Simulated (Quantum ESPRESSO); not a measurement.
# Collinear magnetic orders of KNi2S2 with Quantum ESPRESSO

Does KNi2S2 prefer parallel or opposed moments?

Method: PBE with U = 6 eV on Ni d (ortho-atomic projectors); plane waves with GBRV 1.5 PBE potentials, no spin-orbit coupling, in Quantum ESPRESSO 7.5.

## Step 1: The starting structure

It takes space group I4/mmm (No. 139, tetragonal). Conventional cell: a = 3.791 Å, b = 3.791 Å, c = 12.829 Å, α = 90.00°, β = 90.00°, γ = 90.00°. K has 8 S at 3.23 Å nearest. Ni has 4 S at 2.36 Å nearest. S has 4 Ni at 2.36 Å and 4 K at 3.23 Å nearest. Farther neighbours and most contacts between anions are not listed.

The cell comes from the Crystallography Open Database.

## Step 2: Run 1, typed as ferro ++

The signs are those of the starting moments on the seeded atoms, the atoms that are given a moment.

Input file pw.in:

```
&CONTROL
  calculation = 'scf'
  prefix = 'pwscf'
  outdir = './tmp'
  pseudo_dir = './pseudo'
  disk_io = 'nowf'
/
&SYSTEM
  ibrav = 0
  celldm(1) = 8
  nat = 5
  ntyp = 3
  ecutwfc = 40
  ecutrho = 280
  nbnd = 40
  occupations = 'smearing'
  smearing = 'fd'
  degauss = 0.00367493
  nspin = 2
  starting_magnetization(1) = 0
  starting_magnetization(2) = 0.1111
  starting_magnetization(3) = 0
/
&ELECTRONS
  conv_thr = 1d-08
  electron_maxstep = 150
  mixing_beta = 0.3
/
ATOMIC_SPECIES
K      39.0983 k_pbe_v1.4.uspp.F.UPF
Ni     58.6934 ni_pbe_v1.4.uspp.F.UPF
S      32.0600 s_pbe_v1.4.uspp.F.UPF
CELL_PARAMETERS alat
  -0.4477469836535    0.4477469836535    1.5152060283015
   0.4477469836535   -0.4477469836535    1.5152060283015
   0.4477469836535    0.4477469836535   -1.5152060283015
ATOMIC_POSITIONS crystal
K       0.0000000000    0.0000000000    0.0000000000
Ni      0.7500000000    0.2500000000    0.5000000000
Ni      0.2500000000    0.7500000000    0.5000000000
S       0.3600000000    0.3600000000    0.0000000000
S       0.6400000000    0.6400000000    0.0000000000
K_POINTS automatic
8 8 8 0 0 0
HUBBARD {ortho-atomic}
U Ni-3d 6.0000
```

Launch:

```
OMP_NUM_THREADS=1 mpirun -n 4 pw.x -nk 4 -in pw.in > pw.out
```

Log:

```text
Program PWSCF v.7.5 starts

     Message from routine setup:
     using ibrav=0 with symmetry is DISCOURAGED, use correct ibrav instead

     K-points division:     npool     =       4
     Subspace diagonalization in iterative solution of the eigenvalue problem:

     G-vector sticks info
     --------------------
     sticks:   dense  smooth     PW     G-vecs:    dense   smooth      PW
     Sum        2715    1565    561                49161    21333    4557

     Using Slab Decomposition

     bravais-lattice index     =            0
     lattice parameter (alat)  =       8.0000  a.u.
     unit-cell volume          =     622.1097 (a.u.)^3
     number of atoms/cell      =            5
     number of atomic types    =            3
     number of electrons       =        57.00
     number of Kohn-Sham states=           40
     kinetic-energy cutoff     =      40.0000  Ry
     charge density cutoff     =     280.0000  Ry
     scf convergence threshold =      1.0E-08
     mixing beta               =       0.3000
     number of iterations used =            8  plain     mixing
     Exchange-correlation=  SLA  PW   PBX  PBC
                           (   1   4   3   4   0   0   0)
     Hubbard projectors: ortho-atomic
     Hubbard parameters of DFT+U (Dudarev formulation) in eV:
     U(Ni-3d) =  6.0000

     Internal variables: lda_plus_u =T, lda_plus_u_kind = 0

     Internal variables: orbital_resolved =F, hub_pot_fix =F, apply_U = F

     celldm(1)=   8.000000  celldm(2)=   0.000000  celldm(3)=   0.000000
     celldm(4)=   0.000000  celldm(5)=   0.000000  celldm(6)=   0.000000

     crystal axes: (cart. coord. in units of alat)
               a(1) = (  -0.447747   0.447747   1.515206 )
               a(2) = (   0.447747  -0.447747   1.515206 )
               a(3) = (   0.447747   0.447747  -1.515206 )

     reciprocal axes: (cart. coord. in units 2 pi/alat)
               b(1) = ( -0.000000  1.116702  0.329988 )
               b(2) = (  1.116702 -0.000000  0.329988 )
               b(3) = (  1.116702  1.116702  0.000000 )

     PseudoPot. # 1 for K  read from file:
     k_pbe_v1.4.uspp.F.UPF
     Pseudo is Ultrasoft + core correction, Zval =  9.0
     Generated by new atomic code, or converted to UPF format
     Using radial grid of  841 points,  6 beta functions with:
                l(1) =   0
                l(2) =   0
                l(3) =   1
                l(4) =   1
                l(5) =   2
                l(6) =   2
     Q(r) pseudized with  6 coefficients,  rinner =    1.500   1.500   1.500
                                                       1.500   1.500

     PseudoPot. # 2 for Ni read from file:
     ni_pbe_v1.4.uspp.F.UPF
     Pseudo is Ultrasoft + core correction, Zval = 18.0
     Generated by new atomic code, or converted to UPF format
     Using radial grid of  865 points,  6 beta functions with:
                l(1) =   0
                l(2) =   0
                l(3) =   1
                l(4) =   1
                l(5) =   2
                l(6) =   2
     Q(r) pseudized with 10 coefficients,  rinner =    0.980   0.980   0.980
                                                       0.980   0.980

     PseudoPot. # 3 for S  read from file:
     s_pbe_v1.4.uspp.F.UPF
     Pseudo is Ultrasoft + core correction, Zval =  6.0
     Generated by new atomic code, or converted to UPF format
     Using radial grid of  907 points,  6 beta functions with:
                l(1) =   0
                l(2) =   0
                l(3) =   1
                l(4) =   1
                l(5) =   2
                l(6) =   2
     Q(r) pseudized with  8 coefficients,  rinner =    1.300   1.300   1.300
                                                       1.300   1.300

     atomic species   valence    mass     pseudopotential
     K                 9.00    39.09830     K ( 1.00)
     Ni               18.00    58.69340     Ni( 1.00)
     S                 6.00    32.06000     S ( 1.00)

     Starting magnetic structure
     atomic species   magnetization
     K               0.000
     Ni              0.111
     S               0.000

     16 Sym. Ops., with inversion, found

   Cartesian axes

     site n.     atom                  positions (alat units)
         1        K      tau(   1) = (   0.0000000   0.0000000   0.0000000  )
         2        Ni     tau(   2) = (   0.0000000   0.4477470   0.7576030  )
         3        Ni     tau(   3) = (   0.4477470  -0.0000000   0.7576030  )
         4        S      tau(   4) = (   0.0000000  -0.0000000   1.0909483  )
         5        S      tau(   5) = (   0.0000000   0.0000000   1.9394637  )

     number of k points=    59  Fermi-Dirac smearing, width (Ry)=  0.0037
                       cart. coord. in units 2pi/alat
        k(    1) = (   0.0000000   0.0000000   0.0000000), wk =   0.0019531
        k(    2) = (   0.1395878   0.1395878   0.0000000), wk =   0.0078125
        k(    3) = (   0.2791755   0.2791755   0.0000000), wk =   0.0078125
        k(    4) = (   0.4187633   0.4187633   0.0000000), wk =   0.0078125
        k(    5) = (  -0.5583511  -0.5583511   0.0000000), wk =   0.0039062
        [... 54 further k-points ...]

     Dense  grid:    49161 G-vectors     FFT dimensions: (  72,  72,  72)

     Smooth grid:    21333 G-vectors     FFT dimensions: (  54,  54,  54)

     Check: negative core charge=   -0.000007
     Generating pointlists ...
     new r_m :   0.3144 (alat units)  2.5153 (a.u.) for type    1
     new r_m :   0.2303 (alat units)  1.8421 (a.u.) for type    2
     new r_m :   0.2303 (alat units)  1.8421 (a.u.) for type    3

     Initial potential from superposition of free atoms

     starting charge      52.4965, renormalised to      57.0000

     STARTING HUBBARD OCCUPATIONS:

     =================== HUBBARD OCCUPATIONS ===================
     ------------------------ ATOM    2 ------------------------
     Tr[ns(  2)] (up, down, total) =   5.00000  3.00000  8.00000
     Atomic magnetic moment for atom   2 =   2.00000
     [... lines left out ...]
     ------------------------ ATOM    3 ------------------------
     Tr[ns(  3)] (up, down, total) =   5.00000  3.00000  8.00000
     Atomic magnetic moment for atom   3 =   2.00000
     [... lines left out ...]
     Number of occupied Hubbard levels =   16.0000

     Atomic wfc used for Hubbard projectors are orthogonalized

     Starting wfcs are   42 randomized atomic wfcs

     Self-consistent Calculation

     iteration #  1     ecut=    40.00 Ry     beta= 0.30
     Davidson diagonalization with overlap
     ethr =  1.00E-02,  avg # of iterations =  7.2

     =================== HUBBARD OCCUPATIONS ===================
     ------------------------ ATOM    2 ------------------------
     Tr[ns(  2)] (up, down, total) =   1.81610  0.70623  2.52233
     Atomic magnetic moment for atom   2 =   1.10987
     [... lines left out ...]
     ------------------------ ATOM    3 ------------------------
     Tr[ns(  3)] (up, down, total) =   1.81610  0.70623  2.52233
     Atomic magnetic moment for atom   3 =   1.10987
     [... lines left out ...]
     Number of occupied Hubbard levels =    5.0447

     total energy              =    -765.34228328 Ry
     estimated scf accuracy    <      80.23308585 Ry

     total magnetization       =     2.04 Bohr mag/cell
     absolute magnetization    =     2.52 Bohr mag/cell

     iteration #  2     ecut=    40.00 Ry     beta= 0.30
     Davidson diagonalization with overlap
     ethr =  1.00E-02,  avg # of iterations =  4.7

     total energy              =    -788.21178443 Ry
     estimated scf accuracy    <      49.91969650 Ry

     total magnetization       =     0.26 Bohr mag/cell
     absolute magnetization    =     0.28 Bohr mag/cell

     iteration #  3     ecut=    40.00 Ry     beta= 0.30
     Davidson diagonalization with overlap
     ethr =  1.00E-02,  avg # of iterations =  2.2

     total energy              =    -789.70398472 Ry
     estimated scf accuracy    <       9.24262778 Ry

     total magnetization       =     0.62 Bohr mag/cell
     absolute magnetization    =     0.66 Bohr mag/cell

     [... further iterations left out ...]

     iteration # 17     ecut=    40.00 Ry     beta= 0.30
     Davidson diagonalization with overlap
     ethr =  1.78E-08,  avg # of iterations =  4.5

     total energy              =    -791.49758309 Ry
     estimated scf accuracy    <       0.00000716 Ry

     total magnetization       =     3.00 Bohr mag/cell
     absolute magnetization    =     3.18 Bohr mag/cell

     iteration # 18     ecut=    40.00 Ry     beta= 0.30
     Davidson diagonalization with overlap
     ethr =  1.26E-08,  avg # of iterations =  2.0

     total energy              =    -791.49759076 Ry
     estimated scf accuracy    <       0.00000145 Ry

     total magnetization       =     3.00 Bohr mag/cell
     absolute magnetization    =     3.18 Bohr mag/cell

     iteration # 19     ecut=    40.00 Ry     beta= 0.30
     Davidson diagonalization with overlap
     ethr =  2.55E-09,  avg # of iterations =  2.6

     total energy              =    -791.49759239 Ry
     estimated scf accuracy    <       0.00000056 Ry

     total magnetization       =     3.00 Bohr mag/cell
     absolute magnetization    =     3.18 Bohr mag/cell

     iteration # 20     ecut=    40.00 Ry     beta= 0.30
     Davidson diagonalization with overlap
     ethr =  9.88E-10,  avg # of iterations =  4.0

     Magnetic moment per site  (integrated on atomic sphere of radius R)
     atom   1 (R=0.314)  charge=  7.9584  magn=  0.0169
     atom   2 (R=0.230)  charge= 16.3863  magn=  1.1397
     atom   3 (R=0.230)  charge= 16.3863  magn=  1.1397
     atom   4 (R=0.230)  charge=  3.9829  magn=  0.2613
     atom   5 (R=0.230)  charge=  3.9829  magn=  0.2613

     End of self-consistent calculation

     =================== HUBBARD OCCUPATIONS ===================
     ------------------------ ATOM    2 ------------------------
     Tr[ns(  2)] (up, down, total) =   4.88781  3.76243  8.65024
     Atomic magnetic moment for atom   2 =   1.12538
     [... lines left out ...]
     ------------------------ ATOM    3 ------------------------
     Tr[ns(  3)] (up, down, total) =   4.88781  3.76243  8.65024
     Atomic magnetic moment for atom   3 =   1.12538
     [... lines left out ...]
     Number of occupied Hubbard levels =   17.3005

     Number of k-points >= 100: set verbosity='high' to print the bands.

     the Fermi energy is     8.6654 ev

!    total energy              =    -791.49759457 Ry
     estimated scf accuracy    <          8.8E-09 Ry
     smearing contrib. (-TS)   =      -0.00234217 Ry
     internal energy E=F+TS    =    -791.49525240 Ry

     The total energy is F=E-TS. E is the sum of the following terms:
     one-electron contribution =    -743.93990089 Ry
     hartree contribution      =     394.92207844 Ry
     xc contribution           =     -97.39735177 Ry
     ewald contribution        =    -345.49353848 Ry
     Hubbard energy            =       0.41346030 Ry

     total magnetization       =     3.00 Bohr mag/cell
     absolute magnetization    =     3.18 Bohr mag/cell

     convergence has been achieved in  20 iterations

=------------------------------------------------------------------------------=
   JOB DONE.
=------------------------------------------------------------------------------=
```

Run time: 5.9 min. Hardware: 4 MPI ranks of Arm Neoverse V1, shared host; peak memory 0.9 GiB.

Spin moment in the atom's sphere by atom:

| atom | spin moment in the atom's sphere (μB) |
| --- | --- |
| K1 | 0.02 |
| Ni2 | 1.14 |
| Ni3 | 1.14 |
| S4 | 0.26 |
| S5 | 0.26 |

Numbers from this step:

```
smearing term TS       : 0.03187 eV
magnetization          : 3 μB
absolute magnetization : 3.185 μB
final state            : ferromagnetic
```

(Part 1 of 3 ends here.)

[Logs and program files are shortened in this print: banners, set-up blocks, solver, clock and traceback lines can be left out without a mark of their own.]

[Logs are printed without paths, hosts, clocks, repeated set-up lines and the standing remarks that a program may print on its own settings, such as how far it seeks lower states.]

[Hosts, paths, dates, database ids (printed as entryN), source tags and the programs' standing remarks are cut or masked in the printed files.]

[Where a cell is said to come from a database of computed structures, the database is the Materials Project.]
